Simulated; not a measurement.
## Si_i (6-fold void) (+2) in a 108-atom cell of SiC (P6_3mc)

Aim: the structure, spin and electronic states of Si_i (6-fold void) in SiC (P6_3mc) with charge +2. The model is a cell of 108 host atoms with 1 Si put in.

Main program and level: unnamed code; plane-wave PAW DFT, r2SCAN and PBEsol; relaxation and single points of a defect supercell at fixed charge in a uniform background.

## Step 1: The structure

The cell holds 109 atoms: 55 Si and 54 C. Cell: a = 9.236 Å, b = 9.236 Å, c = 15.108 Å, α = 90.0°, β = 90.0°, γ = 120.0°. It derives from SiC (space group P6_3mc). Nearest the centre at fractional (0.111, 0.222, 0.437): Si109 at 0.00 Å, Si5 at 2.01 Å, Si53 at 2.01 Å, Si17 at 2.01 Å, C8 at 2.01 Å, C56 at 2.01 Å, C20 at 2.01 Å, Si74 at 2.37 Å. The cell carries charge +2.

Known beforehand: the electronic dielectric constant, (7.09, 7.09, 7.35), and the static one, (10.43, 10.43, 10.95), computed on the host (DFPT, PBEsol, on the r2SCAN cell), and a cell off the functional's own equilibrium shifts the ionic part.

The cell's shortest repeat is 9.2 Å.

## Step 2: Relaxation, r2SCAN

Each atom starts 0.05 Å or so off its site in a random direction: a symmetric start keeps its symmetry, and would miss off-centre moves and Jahn–Teller distortions. Forces are taken at one point at (¼, ¼, ¼). The cell holds 2 electrons fewer than the neutral one, with a uniform background that keeps it neutral on the whole.

Contents of qp2.relax/input.yaml:

```yaml
crystal:
  lattice:
    - [3.07866498, 0.0, 0.0]
    - [-1.53933249, 2.66620208, 0.0]
    - [0.0, 0.0, 15.1078644]
  atoms:
    - { symbol: Si, position: [0.33333333, 0.66666667, 0.8329854] }
    - { symbol: Si, position: [0.66666667, 0.33333333, 0.3329854] }
    - { symbol: Si, position: [0.66666667, 0.33333333, 0.66650102] }
    - { symbol: Si, position: [0.33333333, 0.66666667, 0.16650102] }
    - { symbol: Si, position: [0.0, 0.0, 0.49972248] }
    - { symbol: Si, position: [0.0, 0.0, 0.99972248] }
    - { symbol: C, position: [0.0, 0.0, 0.87436694] }
    - { symbol: C, position: [0.0, 0.0, 0.37436694] }
    - { symbol: C, position: [0.33333333, 0.66666667, 0.70799668] }
    - { symbol: C, position: [0.66666667, 0.33333333, 0.20799668] }
    - { symbol: C, position: [0.66666667, 0.33333333, 0.54152848] }
    - { symbol: C, position: [0.33333333, 0.66666667, 0.04152848] }
  supercell: [3, 3, 1]
  defects:
    - { interstitial: { symbol: Si, position: [0.111111, 0.222222, 0.437048] } }
total_charge: 2
basis:
  ecutwfc: 500
  xc_grid: 2
hamiltonian:
  xc: r2scan
  pseudopotentials: { kind: paw, paw: { folder: soft_1 } }
kpoints:
  mp_grid: { grid: [1, 1, 1], shift: [0.25, 0.25, 0.25] }
scf:
  occupations: { method: fixed }
  max_iter: 80
output:
  forces: true
  charged_corrections:
    epsilon: [7.09, 7.09, 7.35]
    static_epsilon: [10.43, 10.43, 10.95]
relax:
  f_tol: 0.02
  max_steps: 80
  random_displacement: { amplitude: 0.05, seed: 5209 }
checkpoint:
  write: "../qp2.relax.run"
  compress: false
  write_wavefunctions: true
  write_every: 100000
```

Started as:

```
$ dft run input.yaml --threads 4 --pin off --max-ram 15073MiB --backend cpu --events-out ev --progress --plain --runs-dir out
```

Numbers of over 12 decimals in the logs are rounded to 6 here.

Output:

```text
[... repeated set-up lines and file paths are left out, and long positions are rounded to six places ...]
Engine: dft, aarch64-unknown-linux-gnu
Pseudopotentials: kind: paw
Pseudopotential: Si, paw, valence charge 4, recommended cutoff 500 eV (meta_gga), soft_1/Si.paw
Pseudopotential: C, paw, valence charge 4, recommended cutoff 500 eV (meta_gga), soft_1/C.paw
Functional definition: r2SCAN
  parameter k0 = 0.174
  parameter k1 = 0.065
  parameter a1 = 4.9479
  exchange = r2scan_x(k0 = k0, k1 = k1, a1 = a1)
  correlation = r2scan_c
Crystal: 109 atoms, lattice volume = 1116.095 Å³
Basis set: ecut = 500 eV, 28399 PW (Γ), exchange–correlation on 144×144×240 points (8 copies of the dense FFT grid, shifted against one another)
Bands: 326, of which v1, the nominal top of the filled ones, is band 217 counted from 1 (216 counted from 0)
Symmetry: 1 space group operations
k-points: 1
Non-local potential: Si, projectors of the file, l = 0: 2, l = 1: 2, l = 2: 1
Non-local potential: C, projectors of the file, l = 0: 2, l = 1: 2, l = 2: 1
PAW form: soft (Blöchl's): semilocal exchange-correlation on the pseudo side does not see the compensation charge
PAW frozen core: Si, regenerated for the run's functional (the file was generated under x = pbe(κ = 0.804, μ = 0.219515), c = pbe(β = 0.066725))
PAW frozen core: C, regenerated for the run's functional (the file was generated under x = pbe(κ = 0.804, μ = 0.219515), c = pbe(β = 0.066725))
PAW one-centre angular grid: Si, 302 points (default); XC on 160 Gauss nodes
PAW one-centre angular grid: C, 302 points (default); XC on 219 of its mesh's 2255 points in the sphere
Initial density: superposition of atomic densities (chi_scale 0.1, normalization cell, long waves kept (reshape's long-wave potential 0.12 eV rms))
Initial wavefunctions: pseudopotential atomic-orbital guess
Functional: x = r2scan, c = r2scan; τ floored in thin density (d = 2e-4 eV/Å³)
SCF iter   1: F=—  HF=-48842.064180 eV  |F-HF|=—  |Δ(HF+E_count)|=         —  Δρ=1.34e-1  dr2=2.48e2  dr2_τ=2.76e1  ethr=3.10e-3  ⟨swp⟩=5.0  Hψ=1120  notcnv=0  defer=105
preconditioner: auto → Resta (q_TF=auto, 2.331 Å⁻¹)  ε∞=3.9  [insulator: Δε(μ)=2.477 eV  Ē_g=13.641 eV  n_scr=244 (ndim 8)  ℏωp=23.2 eV  f_vac=0.000  ε∞_Penn≈3.9]
SCF iter   2: F=—  HF=-48779.874249 eV  |F-HF|=—  |Δ(HF+E_count)|=    6.22e1  Δρ=4.91e-2  dr2=2.57e1  dr2_τ=2.84e0  ethr=3.10e-3  ⟨swp⟩=3.0  Hψ=678  notcnv=0  defer=106
SCF iter   3: F=—  HF=-48781.189753 eV  |F-HF|=—  |Δ(HF+E_count)|=    1.32e0  Δρ=1.88e-2  dr2=2.65e0  dr2_τ=9.08e-2  ethr=3.10e-3  ⟨swp⟩=3.0  Hψ=431  notcnv=0  defer=107
SCF iter   4: F=—  HF=-48781.681358 eV  |F-HF|=—  |Δ(HF+E_count)|=   4.92e-1  Δρ=1.92e-3  dr2=3.88e-2  dr2_τ=4.66e-3  ethr=6.11e-4  ⟨swp⟩=3.0  Hψ=553  notcnv=0  defer=107
SCF iter   5: F=—  HF=-48781.684595 eV  |F-HF|=—  |Δ(HF+E_count)|=   3.24e-3  Δρ=5.67e-4  dr2=3.47e-3  dr2_τ=2.86e-4  ethr=8.95e-6  ⟨swp⟩=4.0  Hψ=445  notcnv=0  defer=107
SCF iter   6: F=—  HF=-48781.685016 eV  |F-HF|=—  |Δ(HF+E_count)|=   4.21e-4  Δρ=1.61e-4  dr2=5.42e-4  dr2_τ=3.37e-5  ethr=8.00e-7  ⟨swp⟩=2.0  Hψ=543  notcnv=0  defer=107
SCF iter   7: F=—  HF=-48781.684995 eV  |F-HF|=—  |Δ(HF+E_count)|=   2.11e-5  Δρ=4.11e-5  dr2=2.48e-5  dr2_τ=1.31e-6  ethr=1.25e-7  ⟨swp⟩=2.0  Hψ=437  notcnv=0  defer=107
SCF iter   8: F=-48781.684997 eV  HF=-48781.684998 eV  |F-HF|=4.17e-7  |Δ(HF+E_count)|=   3.05e-6  Δρ=1.09e-5  dr2=1.65e-6  dr2_τ=1.36e-7  ethr=2.30e-9  ⟨swp⟩=5.0  Hψ=928  notcnv=0
SCF 1 converged in 8 iterations: F = -48781.684997 eV  dr2 = 1.65e-6
  greatest PAW one-centre occupation: 0.792 electrons in one spin orbital (limit 2), on the Si atom at site 108 (counted from 0), in its partial waves of l = 0
relax step   1: F+E_penalty+E_count = -48781.68499714 eV  Δ(F+E_penalty+E_count) = +0.000e0 eV  max|allowed force component| = 5.921e0 eV/Å  Δτ_max = 0.0000 Å  (8 SCF iters, dr2 threshold 1.00e-5 eV, accepted)
[... the SCF cycles and remarks between the steps are left out from here to the last step ...]
relax step   2: F+E_penalty+E_count = -48787.33150003 eV  Δ(F+E_penalty+E_count) = -5.647e0 eV  max|allowed force component| = 2.842e0 eV/Å  Δτ_max = 0.1355 Å  (6 SCF iters, dr2 threshold 1.00e-4 eV, accepted)
relax step   3: F+E_penalty+E_count = -48788.93569071 eV  Δ(F+E_penalty+E_count) = -1.604e0 eV  max|allowed force component| = 7.816e-1 eV/Å  Δτ_max = 0.2000 Å  (6 SCF iters, dr2 threshold 1.00e-4 eV, accepted)
relax step   4: F+E_penalty+E_count = -48788.52051119 eV  Δ(F+E_penalty+E_count) = +4.152e-1 eV  max|allowed force component| = 1.869e0 eV/Å  Δτ_max = 0.2000 Å  (6 SCF iters, dr2 threshold 4.62e-5 eV, rejected (line search))
relax step   5: F+E_penalty+E_count = -48789.13273326 eV  Δ(F+E_penalty+E_count) = -1.970e-1 eV  max|allowed force component| = 3.260e-1 eV/Å  Δτ_max = 0.0797 Å  (8 SCF iters, accepted)
relax step   6: F+E_penalty+E_count = -48789.13991301 eV  Δ(F+E_penalty+E_count) = -7.180e-3 eV  max|allowed force component| = 9.917e-2 eV/Å  Δτ_max = 0.0147 Å  (4 SCF iters, dr2 threshold 8.04e-6 eV, accepted)
relax step   7: F+E_penalty+E_count = -48789.14215383 eV  Δ(F+E_penalty+E_count) = -2.241e-3 eV  max|allowed force component| = 1.456e-2 eV/Å  Δτ_max = 0.0082 Å  (5 SCF iters, dr2 threshold 9.10e-7 eV, accepted)
iter 1 solved again at ethr=2.18e-11 eV; its pass at ethr=3.10e-3 eV (dr2=9.45e-8 eV) is discarded
SCF iter   1: F=—  HF=-48789.142154 eV  |F-HF|=—  |Δ(HF+E_count)|=         —  Δρ=2.59e-6  dr2=9.44e-8  dr2_τ=1.20e-8  ethr=2.18e-11  ⟨swp⟩=1.0  Hψ=735  notcnv=0  defer=104
SCF iter   2: F=-48789.142154 eV  HF=-48789.142154 eV  |F-HF|=6.87e-9  |Δ(HF+E_count)|=   6.10e-9  Δρ=1.06e-6  dr2=1.06e-8  dr2_τ=1.03e-9  ethr=2.17e-11  ⟨swp⟩=4.0  Hψ=889  notcnv=0
SCF 8 converged in 2 iterations: F = -48789.142154 eV  dr2 = 1.06e-8
relax step   8: F+E_penalty+E_count = -48789.14215387 eV  Δ(F+E_penalty+E_count) = -4.179e-8 eV  max|allowed force component| = 1.456e-2 eV/Å  Δτ_max = 0.0000 Å  (2 SCF iters, accepted)
NSCF: frozen V_eff on 1 k-points
the band table was solved once a step of the walk had ended and its energy, with any forces and stress, was formed, with the checks that follow a solve (1722 applications of the Hamiltonian). They found nothing against the state; [...]
iter 1 solved again at ethr=2.44e-12 eV; its pass at ethr=3.10e-3 eV (dr2=1.06e-8 eV) is discarded
SCF iter   1: F=—  HF=-48789.142154 eV  |F-HF|=—  |Δ(HF+E_count)|=         —  Δρ=1.06e-6  dr2=1.06e-8  dr2_τ=1.03e-9  ethr=2.44e-12  ⟨swp⟩=2.0  Hψ=1108  notcnv=0
SCF iter   2: F=-48789.142154 eV  HF=-48789.142154 eV  |F-HF|=3.49e-9  |Δ(HF+E_count)|=   5.29e-9  Δρ=6.56e-7  dr2=3.72e-9  dr2_τ=8.57e-11  ethr=2.44e-12  ⟨swp⟩=3.0  Hψ=672  notcnv=0
SCF 9 converged in 2 iterations: F = -48789.142154 eV  dr2 = 3.72e-9
NSCF: frozen V_eff on 1 k-points
the band table was solved once a step of the walk had ended and its energy, with any forces and stress, was formed, with the checks that follow a solve (1063 applications of the Hamiltonian). They found nothing against the state; [...]
SCF converged after 2 iterations
Free energy (F): -48789.142154 eV
Harris-Foulkes:  -48789.142154 eV  (|F-HF|=3.49e-9)
Internal energy: -48789.142154 eV  (E = F + TS)
E sigma→0 (E₀):  -48789.142154 eV
Fermi energy:    10.727234 eV
--- Per-component energies (eV) ---
  E_band       = 1420.763286
  E_kinetic    = 7245.063156
  E_local      = -5102.359604  (includes V_loc(G=0)·N_el)
  E_nonlocal   = 2398.220137
  E_hartree    = 1742.893587
  E_xc         = -5519.649702
  E_vxc        = -6398.177465  (∫ρ·V_xc dr)
  E_paw        = -33991.612193  (= ΣΔE_a)
  E_vpaw       = -505.217917  (= ΣTr[D̂ρ^β])
  E_aug_tail   = 0.000817  (compensation charges beyond the density's cutoff)
  E_vtau       = 297.447035  (kinetic-family band-sum trace: ∫τ·v_τ [+ j·A + Jᵃ·Aᵃ] dr)
  E_ewald      = -15556.156741
  E_core_change = -5.541610  (= ΣΔE_core)
  E_smearing   = -0.000000  (= −TS)
  E_closure    = -0.000000  (closes the sum)
  E_deformation_potential = 36.613079  (in the stress; not in F)
  Σ components = -48789.142154   (vs F -48789.142154, Δ=0.00e0)
--- Forces (eV/Å), atoms counted from 1 ---
  atom   1  Si    -0.00025110     0.00173730     0.00470312
  atom   2  Si     0.00422526    -0.00808871    -0.01008615
  [... 2 atoms left out ...]
  atom   5  Si    -0.00001139    -0.00529745    -0.00495205
  [... 2 atoms left out ...]
  atom   8  C     -0.00758060    -0.00393159     0.00580222
  [... 5 atoms left out ...]
  atom  14  Si     0.00107478     0.00332252    -0.00018697
  [... 2 atoms left out ...]
  atom  17  Si    -0.00047101     0.00667652    -0.00279253
  [... 2 atoms left out ...]
  atom  20  C      0.01334024    -0.00985877     0.01444447
  [... 32 atoms left out ...]
  atom  53  Si     0.00011666     0.00824623     0.01203981
  [... 2 atoms left out ...]
  atom  56  C     -0.00774000     0.00206416    -0.00217194
  [... 17 atoms left out ...]
  atom  74  Si    -0.00022819    -0.00718902    -0.00082437
  [... 34 atoms left out ...]
  atom 109  Si    -0.01096489     0.01355618    -0.00151065
  max |Σ_I F_I| component: 1.22e-2 eV/Å
--- Charged-cell corrections in eV (Makov–Payne, q = +2.000 e, ε = [10.430, 10.430, 10.950]) ---
  F (periodic)     = -48789.142154  (uncorrected; the corrections below are reported, never added to it)
  E_corr1          = +0.666091  (monopole, q²α_M/2ε̄L, of the cell on which ε is isotropic)
  F Makov-Payne    = -48788.476063  (F + E_corr1; no measured alignment; for a localised charge, not one spread in a band: unchecked)
  no potential alignment in this run, which stands beside a crystal: run the host's input off dft write-host-input, and read the two finished runs by dft place-levels (neither reads a slab, a wire or a sheet, whose cell leaves a vacuum)
--- Band table (eV) ---
  k-point 0: bands = ["-7.2875", "-6.2542", "-5.9730", "-5.9497", [... 318 left out ...] "18.2394", "18.2794", "18.3102", "18.3311"]
--- Relaxed structure (8 steps of the walk, 7 accepted, 0 SCFs on fresh bases) ---
  F+E_penalty+E_count = -48789.14215387 eV   max|allowed force component| = 1.456e-2 eV/Å
  atoms:
    - { symbol: Si, position: [0.111343, 0.221663, 0.833809] }
    - { symbol: Si, position: [0.231241, 0.101985, 0.323847] }
    [... 2 atoms left out ...]
    - { symbol: Si, position: [-0.001789, -0.001638, 0.509338] }
    [... 2 atoms left out ...]
    - { symbol: C, position: [-0.000381, 0.002060, 0.372539] }
    [... 5 atoms left out ...]
    - { symbol: Si, position: [0.232122, 0.465404, 0.323801] }
    [... 2 atoms left out ...]
    - { symbol: Si, position: [-0.001719, 0.334866, 0.509604] }
    [... 2 atoms left out ...]
    - { symbol: C, position: [3.6193935405853805e-5, 0.333138, 0.372951] }
    [... 32 atoms left out ...]
    - { symbol: Si, position: [0.334709, 0.335011, 0.509282] }
    [... 2 atoms left out ...]
    - { symbol: C, position: [0.331172, 0.333747, 0.372479] }
    [... 17 atoms left out ...]
    - { symbol: Si, position: [0.867807, 0.101208, 0.323815] }
    [... 34 atoms left out ...]
    - { symbol: Si, position: [0.110332, 0.222886, 0.413159] }
```

The job ended after 3.6 min (4 threads of Arm Neoverse V2, shared host; peak memory 3 GiB).

Relaxation path:

| step | energy less that of the first step (eV) | largest force component (eV/Å) |
| --- | --- | --- |
| 1 | 0.0000 | 5.9208 |
| 2 | -5.6465 | 2.8420 |
| 3 | -7.2507 | 0.7816 |
| 4 | -6.8355 | 1.8692 |
| 5 | -7.4477 | 0.3260 |
| 6 | -7.4549 | 0.0992 |
| 7 | -7.4572 | 0.0146 |
| 8 | -7.4572 | 0.0146 |

Relaxation step 4 was tried and not accepted.

The atoms that moved most (Å, from the sites as typed, ahead of the random displacement, the mean shift of all atoms taken out):

| atom | dx | dy | dz | length |
| --- | --- | --- | --- | --- |
| Si109 | -0.008 | 0.005 | -0.359 | 0.359 |
| Si14 | -0.003 | 0.168 | -0.137 | 0.217 |
| Si74 | -0.147 | -0.079 | -0.137 | 0.216 |
| Si2 | 0.128 | -0.073 | -0.136 | 0.201 |
| Si17 | -0.021 | 0.012 | 0.151 | 0.153 |
| Si5 | -0.007 | -0.013 | 0.147 | 0.148 |
| Si53 | 0.007 | 0.013 | 0.146 | 0.147 |
| C23 | -0.006 | 0.056 | 0.070 | 0.090 |

The largest force component ends at 0.0146 eV/Å, within the tolerance of 0.02 eV/Å. The energy fell by 7.46 eV, counted from the randomly displaced start.

Neighbours of Si109 at the end:

| atom | distance (Å) |
| --- | --- |
| C20 | 1.866 |
| C8 | 1.870 |
| C56 | 1.870 |
| Si53 | 2.309 |
| Si17 | 2.310 |
| Si5 | 2.310 |
| Si2 | 2.358 |
| Si74 | 2.363 |
| Si14 | 2.363 |

## Step 3: Levels and charges at this geometry

The relaxed structure is kept and the sampling changed to a 2×2×2 shifted mesh. This run also reports how far each state near the gap is spread.

The sampling is now a 2×2×2 shifted mesh.

Contents of qp2.point/input.yaml:

```yaml
crystal:
  checkpoint: "../qp2.relax.run"
  host: checkpoint
total_charge: 2
basis:
  ecutwfc: 500
  xc_grid: 2
hamiltonian:
  xc: r2scan
  pseudopotentials: { kind: paw, paw: { folder: soft_1 } }
kpoints:
  mp_grid: { grid: [2, 2, 2], shift: [0.5, 0.5, 0.5] }
scf:
  occupations: { method: fermi_dirac, width: 0.01 }
  max_iter: 80
output:
  forces: true
  eigenvalues: true
  charged_corrections:
    epsilon: [7.09, 7.09, 7.35]
    static_epsilon: [10.43, 10.43, 10.95]
    defect_position: [0.111111, 0.222222, 0.437048]
  eigenstates: { localisation: true }
  populations: true
checkpoint:
  read: "../qp2.relax.run"
  write: "../qp2.point.run"
  compress: false
  write_wavefunctions: false
  write_every: 100000
```

Output:

```text
[...]
crystal.checkpoint: the structure is that of <dir>, a `relax` run, at its step 8: its result, under r2scan at a charge of 2 e; 109 atoms read, 0 with a starting moment; crystal.structure_sha256 for this input is
[...]
Crystal: 109 atoms, lattice volume = 1116.095 Å³
Basis set: ecut = 500 eV, 28399 PW (Γ), exchange–correlation on 144×144×240 points (8 copies of the dense FFT grid, shifted against one another)
Bands: 326, of which v1, the nominal top of the filled ones, is band 217 counted from 1 (216 counted from 0)
Symmetry: 1 space group operations
[...]
k-points: 4 of 8 (time reversal used)
[...]
SCF iter   6: F=-48784.879542 eV  HF=-48784.879542 eV  |F-HF|=1.92e-8  |Δ(HF+E_count)|=   1.57e-7  Δρ=2.38e-6  dr2=7.30e-8  dr2_τ=6.56e-9  ethr=2.30e-11  ⟨swp⟩=8.8  Hψ=7223  notcnv=0
SCF 1 converged in 6 iterations: F = -48784.879542 eV  dr2 = 7.30e-8
[...]
SCF converged after 6 iterations
Free energy (F): -48784.879542 eV
[...]
Internal energy: -48784.879542 eV  (E = F + TS)
E sigma→0 (E₀):  -48784.879542 eV
Fermi energy:    11.306733 eV
[...]
--- Forces (eV/Å), atoms counted from 1 ---
  atom   1  Si     0.03622150    -0.01534020     0.03631220
  atom   2  Si     0.05018650    -0.02881804    -0.00525717
  [... 2 atoms left out ...]
  atom   5  Si     0.07725273     0.05840236     0.00705082
  [... 2 atoms left out ...]
  atom   8  C      0.02073717     0.17990868     0.09649576
  [... 2 atoms left out ...]
  atom  11  C     -0.03500603     0.00922290    -0.01720002
  [... 5 atoms left out ...]
  atom  17  Si     0.07376963    -0.04871349    -0.04075215
  [... 2 atoms left out ...]
  atom  20  C      0.14770612    -0.08431038    -0.00898989
  [... 2 atoms left out ...]
  atom  23  C      0.01897667    -0.00663436    -0.09350877
  [... 29 atoms left out ...]
  atom  53  Si    -0.00889901    -0.08562199     0.02096891
  [... 2 atoms left out ...]
  atom  56  C     -0.13920679    -0.12407794     0.10222152
  [... 26 atoms left out ...]
  atom  83  C     -0.00212732     0.00977517    -0.09386243
  [... 25 atoms left out ...]
  atom 109  Si    -0.02449808     0.00802087     0.03149727
  max |Σ_I F_I| component: 1.13e-2 eV/Å
[...]
F Makov-Payne    = n/a  (the rows are of the electrons' constant alone; dft place-levels tells what screens the charge)
[...]
--- Band table (eV) ---
[...]
[... further k-points left out ...]
--- Löwdin populations: 109 sites ---
  site symbol       q [e]
     0     Si      2.9179
     1     Si      2.9096
  [... 2 atoms left out ...]
     4     Si      2.9491
  [... 2 atoms left out ...]
     7      C      4.9113
  [... 2 atoms left out ...]
    10      C      4.9452
  [... 5 atoms left out ...]
    16     Si      2.9469
  [... 2 atoms left out ...]
    19      C      4.9106
  [... 2 atoms left out ...]
    22      C      4.9461
  [... 29 atoms left out ...]
    52     Si      2.9495
  [... 2 atoms left out ...]
    55      C      4.9115
  [... 26 atoms left out ...]
    82      C      4.9461
  [... 25 atoms left out ...]
   108     Si      3.2460
  spilling = 0.010693 (of n_electrons = 434.000000)
```

Run time: 3.1 min. Hardware: 4 threads; peak memory 8 GiB; 12 min of CPU time.

Under r2SCAN at a 2×2×2 shifted mesh the largest force component on this structure is 0.18 eV/Å, so it isn't at rest in these settings.

From eigenstates.tsv, first k-point; energies on the run's zero. The participation number counts the atoms that a state is spread over, of 109; bands count from 0.

| spin | band | energy (eV) | occupation | participation | largest share on | share |
| --- | --- | --- | --- | --- | --- | --- |
| both | 211 | 8.919 | 2.00 | 56.0 | C19 | 0.03 |
| both | 212 | 9.093 | 2.00 | 68.6 | C19 | 0.03 |
| both | 213 | 9.132 | 2.00 | 64.6 | C33 | 0.03 |
| both | 214 | 9.239 | 2.00 | 68.5 | C103 | 0.03 |
| both | 215 | 9.365 | 2.00 | 56.5 | C43 | 0.03 |
| both | 216 | 10.744 | 2.00 | 13.3 | Si109 | 0.23 |
| both | 217 | 12.142 | 0.00 | 59.5 | Si2 | 0.04 |
| both | 218 | 12.250 | 0.00 | 57.6 | Si74 | 0.04 |
| both | 219 | 12.580 | 0.00 | 62.4 | Si5 | 0.04 |
| both | 220 | 12.725 | 0.00 | 89.6 | Si2 | 0.02 |
| both | 221 | 12.970 | 0.00 | 89.5 | Si14 | 0.03 |

Under r2SCAN at the first k-point of a 2×2×2 shifted mesh, the highest filled state is spread over 13 of 109 atoms, and the lowest empty one, 1.40 eV above it, is spread over 60 of 109 atoms.

Valence electrons by atom (Löwdin), nearest atoms first, with the excess over far atoms of the same element, which can also hold differences between inequivalent host sites (the log counts sites from 0):

| atom | distance from the centre (Å) | electrons | excess |
| --- | --- | --- | --- |
| Si109 | 0.36 | 3.246 | 0.321 |
| C56 | 2.01 | 4.912 | -0.060 |
| C8 | 2.01 | 4.911 | -0.060 |
| C20 | 2.02 | 4.911 | -0.061 |
| Si53 | 2.10 | 2.950 | 0.024 |
| Si5 | 2.10 | 2.949 | 0.024 |
| Si17 | 2.11 | 2.947 | 0.022 |
| C11 | 2.45 | 4.945 | -0.026 |

(Part 1 of 2 ends here.)

[Logs are printed without paths, hosts, clocks, repeated set-up lines and the standing remarks that a program may print on its own settings, such as how far it seeks lower states.]

[Hosts, paths, dates, database ids (printed as entryN), source tags and the programs' standing remarks are cut or masked in the printed files.]

[A defect's name tells the site on which it was built; relaxed atoms can leave that site.]

[For some hosts the program warned that the k-mesh of the response run may be too coarse for force constants and the static dielectric constant; such warnings are not shown here.]
